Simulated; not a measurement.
## Charge state +1 of C_P in GaP (F-43m)

How does the lattice of GaP (F-43m) respond to C_P at charge +1, and which states lie at the filling edge? The model is a cell of 54 host atoms with 1 P taken out and 1 C put in.

Method: plane-wave PAW DFT, r2SCAN and HSE06; relaxation and single points of a defect supercell at fixed charge in a uniform background.

Most raw output is cut from this account.

In doubt: the hybrid run may have settled on a false gap or state (step 4), so the values of those runs are not to be relied on.

## (1) Set-up

The cell holds 54 atoms: 27 Ga, 26 P and 1 C. Its edges and angles: a = 11.565 Å, b = 11.565 Å, c = 11.565 Å, α = 60.0°, β = 60.0°, γ = 60.0°. It derives from GaP (space group F-43m). Nearest the centre at fractional (0.583, 0.583, 0.250): C26 at 0.00 Å, Ga33 at 2.36 Å, Ga45 at 2.36 Å, Ga49 at 2.36 Å, Ga51 at 2.36 Å, P8 at 3.85 Å, P20 at 3.85 Å, P10 at 3.85 Å. The cell carries charge +1.

Structure file:

```xyz
54
Lattice="0.0000 8.1774 8.1774 8.1774 0.0000 8.1774 8.1774 8.1774 0.0000" Properties=species:S:1:pos:R:3 pbc="T T T"
Ga    0.0000    0.0000    0.0000
P     4.0887    4.0887    4.0887
Ga    2.7258    2.7258    0.0000
P     6.8145    6.8145    4.0887
Ga    5.4517    5.4517    0.0000
P     9.5404    9.5404    4.0887
Ga    2.7258    0.0000    2.7258
P     6.8145    4.0887    6.8145
Ga    5.4516    2.7258    2.7258
P     9.5403    6.8145    6.8145
Ga    8.1774    5.4517    2.7258
P    12.2662    9.5404    6.8145
Ga    5.4517    0.0000    5.4517
P     9.5404    4.0887    9.5404
Ga    8.1774    2.7258    5.4517
P    12.2662    6.8145    9.5404
Ga   10.9033    5.4517    5.4517
P    14.9920    9.5404    9.5404
Ga    0.0000    2.7258    2.7258
P     4.0887    6.8145    6.8145
Ga    2.7258    5.4516    2.7258
P     6.8145    9.5403    6.8145
Ga    5.4517    8.1774    2.7258
P     9.5404   12.2662    6.8145
Ga    2.7258    2.7258    5.4516
C     6.8145    6.8145    9.5403
Ga    5.4516    5.4516    5.4516
P     9.5403    9.5403    9.5403
Ga    8.1774    8.1774    5.4516
P    12.2662   12.2662    9.5403
Ga    5.4517    2.7258    8.1774
P     9.5404    6.8145   12.2662
Ga    8.1774    5.4516    8.1774
P    12.2662    9.5403   12.2662
Ga   10.9033    8.1774    8.1774
P    14.9920   12.2662   12.2662
Ga    0.0000    5.4517    5.4517
P     4.0887    9.5404    9.5404
Ga    2.7258    8.1774    5.4517
P     6.8145   12.2662    9.5404
Ga    5.4517   10.9033    5.4517
P     9.5404   14.9920    9.5404
Ga    2.7258    5.4517    8.1774
P     6.8145    9.5404   12.2662
Ga    5.4516    8.1774    8.1774
P     9.5403   12.2662   12.2662
Ga    8.1774   10.9033    8.1774
P    12.2662   14.9920   12.2662
Ga    5.4517    5.4517   10.9033
P     9.5404    9.5404   14.9920
Ga    8.1774    8.1774   10.9033
P    12.2662   12.2662   14.9920
Ga   10.9033   10.9033   10.9033
P    14.9920   14.9920   14.9920
```

Known beforehand: the electronic dielectric constant, 10.68, and the static one, 12.72, computed on the host (DFPT, PBEsol).

The cell's shortest repeat is 11.6 Å.

## (2) Relaxing the atoms, r2SCAN

Random displacements of about 0.05 Å break the site symmetry at the start, so that the relaxation can reach a distorted minimum if there is one. Forces are taken on a 2×2×2 shifted mesh. The cell holds 1 electron fewer than the neutral one, with a uniform background that keeps it neutral on the whole.

Contents of qp1.relax/input.yaml:

```yaml
crystal:
  lattice:
    - [0.0, 2.7258125, 2.7258125]
    - [2.7258125, 0.0, 2.7258125]
    - [2.7258125, 2.7258125, 0.0]
  atoms:
    - { symbol: Ga, position: [0.0, 0.0, 0.0] }
    - { symbol: P, position: [0.75, 0.75, 0.75] }
  supercell: [3, 3, 3]
  defects: [{ substitution: { at: 25, symbol: C } }]
total_charge: 1
basis:
  ecutwfc: 500
  xc_grid: 2
hamiltonian:
  xc: r2scan
  pseudopotentials: { kind: paw, paw: { folder: soft_1 } }
kpoints:
  mp_grid: { grid: [2, 2, 2], shift: [0.5, 0.5, 0.5] }
scf:
  occupations: { method: fixed }
  max_iter: 60
output:
  forces: true
  charged_corrections:
    epsilon: 10.68
    static_epsilon: 12.72
    defect_position: [0.583333, 0.583333, 0.25]
relax:
  f_tol: 0.02
  max_steps: 60
  random_displacement: { amplitude: 0.05, seed: 7654 }
checkpoint:
  write: "../qp1.relax.run"
  compress: false
  write_wavefunctions: true
  write_every: 100000
```

On the command line:

```sh
dft run input.yaml --threads 32 --pin off --max-ram 84787MiB --backend cuda --events-out ev --progress --plain --runs-dir out --max-vram 78GiB
```

Run time: 16 s. Hardware: 1 × NVIDIA GB200 with 32 threads of Arm Neoverse V2, shared host; peak memory 3 GiB; 60 s of CPU time.

Relaxation path:

```csv
step,energy less that of the first step (eV),largest force component (eV/Å)
1,0.0000,1.6172
2,-1.8614,0.9882
3,-2.4286,0.2977
4,-2.4543,0.0823
5,-2.4579,0.0108
6,-2.4579,0.0108
7,-2.4580,0.0033
8,-2.4580,0.0008
9,-2.4580,0.0006
10,-2.4580,0.0009
11,-2.4580,0.0012
12,-2.4580,0.0015
```

The atoms that moved most (Å, from the sites as typed, ahead of the random displacement, the mean shift of all atoms taken out):

| atom | dx | dy | dz | length |
| --- | --- | --- | --- | --- |
| Ga51 | -0.181 | -0.184 | -0.185 | 0.318 |
| Ga49 | 0.180 | 0.175 | -0.188 | 0.314 |
| Ga45 | 0.181 | -0.188 | 0.175 | 0.314 |
| Ga33 | -0.186 | 0.177 | 0.176 | 0.311 |
| P8 | 0.016 | 0.044 | 0.044 | 0.065 |
| P20 | 0.041 | 0.021 | 0.044 | 0.064 |
| P30 | 0.041 | 0.043 | 0.022 | 0.063 |
| P10 | -0.035 | -0.011 | 0.041 | 0.055 |

The largest force component ends at 0.0015 eV/Å, within the tolerance of 0.02 eV/Å. The energy fell by 2.46 eV, counted from the randomly displaced start.

Neighbours of C26 at the end:

```
atom  distance (Å)
Ga51         2.032
Ga49         2.048
Ga45         2.050
Ga33         2.057
 P44         3.802
 P32         3.803
 P28         3.803
 P30         3.803
 P20         3.803
  P8         3.804
 P48         3.804
 P36         3.804
 P38         3.804
 P22         3.804
 P14         3.805
 P10         3.805
```

## (3) Single point

This run also reports how far each state near the gap is spread.

Contents of qp1.semi/input.yaml:

```yaml
crystal:
  checkpoint: "../qp1.relax.run"
  host: checkpoint
total_charge: 1
basis:
  ecutwfc: 500
  xc_grid: 2
hamiltonian:
  xc: r2scan
  pseudopotentials: { kind: paw, paw: { folder: soft_1 } }
kpoints:
  mp_grid: { grid: [2, 2, 2], shift: [0.5, 0.5, 0.5] }
scf:
  occupations: { method: fixed }
  max_iter: 60
output:
  forces: true
  charged_corrections:
    epsilon: 10.68
    static_epsilon: 12.72
    defect_position: [0.583333, 0.583333, 0.25]
  eigenvalues: true
  eigenstates: { localisation: true }
checkpoint:
  read: "../qp1.relax.run"
  write: "../qp1.semi.run"
  compress: false
  write_wavefunctions: false
  write_every: 100000
```

Wall time 2.6 s (1 × NVIDIA GB200 with 32 threads); peak memory 1.9 GiB; 26 s of CPU time.

States next to the filling edge at the first k-point, on the run's own zero (eigenstates.tsv). The participation number counts the atoms that a state is spread over, of 54; bands count from 0.

```csv
spin,band,energy (eV),occupation,participation,largest share on,share
both,236,5.877,2.00,41.0,P50,0.05
both,237,5.884,2.00,38.4,P34,0.06
both,238,5.888,2.00,38.4,P48,0.05
both,239,6.115,2.00,43.0,P28,0.04
both,240,6.133,2.00,43.0,P44,0.04
both,241,6.675,2.00,41.9,P28,0.03
both,242,6.692,0.00,41.7,P44,0.03
both,243,8.811,0.00,35.7,C26,0.06
both,244,8.951,0.00,53.2,Ga41,0.02
both,245,8.953,0.00,53.2,Ga33,0.02
both,246,8.988,0.00,49.5,Ga25,0.04
```

## (4) Single point on the relaxed structure, HSE06

Exact exchange opens the gap and lessens the self-interaction that spreads bound carriers; this run is a single point, since a relaxation would cost many times more. This run also reports how far each state near the gap is spread.

qp1.hybm/input.yaml, as its differences from qp1.semi/input.yaml of step 3:

```diff
@@ -5,6 +5,6 @@
 basis:
-  ecutwfc: 500
+  ecutwfc: 420
   xc_grid: 2
 hamiltonian:
-  xc: r2scan
+  xc: hse06
   pseudopotentials: { kind: paw, paw: { folder: soft_1 } }
@@ -24,4 +24,3 @@
 checkpoint:
-  read: "../qp1.relax.run"
-  write: "../qp1.semi.run"
+  write: "../qp1.hybm.run"
   compress: false
```

Wall time 21 s (1 × NVIDIA GB200 with 32 threads); peak memory 4.1 GiB.

Under HSE06 at a 2×2×2 shifted mesh the largest force component on this structure is 0.04 eV/Å.

From the caveats of place-levels on the HSE06 run of this state at a 2×2×2 shifted mesh, each cut to its opening words:

- charge +1: how wide its charge is, is not read beside other atoms or cores, and a band state would take no correction
- charge +1: a band-filling correction moves a carrier to the host's band edge, which changes its energy by -0.256 eV
- charge +1: filled levels lie above empty ones at the fixed electron count
- charge +1: flagged: frontier gap under zero transfer term shift

## (5) Results

| Property | Result |
| --- | --- |
| charge | +1 |
| total moment | none, the run has no spin polarisation |
| energy gained in the first finished relaxation of this state as set up | 2.46 eV, from the randomly displaced start |
| largest displacement from the ideal sites (r2SCAN) | 0.32 Å |
| neighbours of C26 (r2SCAN) | Ga 2.03, Ga 2.05, Ga 2.05, Ga 2.06, P 3.80, P 3.80, P 3.80, P 3.80, P 3.80, P 3.80, P 3.80, P 3.80, P 3.80, P 3.80 Å |
| move of C26 off its site | 0.01 Å |
| states at the filling edge (r2SCAN, 2×2×2 shifted mesh) | highest filled above lowest empty |
| states at the filling edge (HSE06, 2×2×2 shifted mesh) | highest filled above lowest empty |

In words: At charge +1 the cell relaxes by 2.46 eV from its start (a figure that depends in part on that start) in its first finished relaxation; after the last one (r2SCAN) atoms stand up to 0.32 Å from the ideal sites. place-levels (HSE06) holds charge +1 at 0 μB (lowest) and 2 μB (0.11 eV over the lowest), and puts (+1/0) at 0.00 eV (with band filling) (no change of the lowest state) above the valence top, with a gap of 2.29 eV. The energy fell by 2.458 eV from the randomly displaced start; against the sites as typed, Ga51 ends farthest off, by 0.32 Å, once the mean shift is taken out. Under r2SCAN at a 2×2×2 shifted mesh, the highest filled level lies above the lowest empty one, over k-points or spin channels, which fixed occupations don't describe. Under r2SCAN at a 2×2×2 shifted mesh, the place-levels run that reads this state adds a band-filling term of -0.34 eV, which it does where it finds carriers beyond a band edge of the host. Under HSE06 at a 2×2×2 shifted mesh, the highest filled level lies above the lowest empty one, over k-points or spin channels, which fixed occupations don't describe. Under HSE06 at a 2×2×2 shifted mesh, the place-levels run that reads this state adds a band-filling term of -0.26 eV, which it does where it finds carriers beyond a band edge of the host. What this leaves open (r2SCAN results): r2SCAN makes the gap too small and tends to spread out bound carriers.

[Logs are printed without paths, hosts, clocks, repeated set-up lines and the standing remarks that a program may print on its own settings, such as how far it seeks lower states.]

[Hosts, paths, dates, database ids (printed as entryN), source tags and the programs' standing remarks are cut or masked in the printed files.]

[A defect's name tells the site on which it was built; relaxed atoms can leave that site.]

[For some hosts the program warned that the k-mesh of the response run may be too coarse for force constants and the static dielectric constant; such warnings are not shown here.]
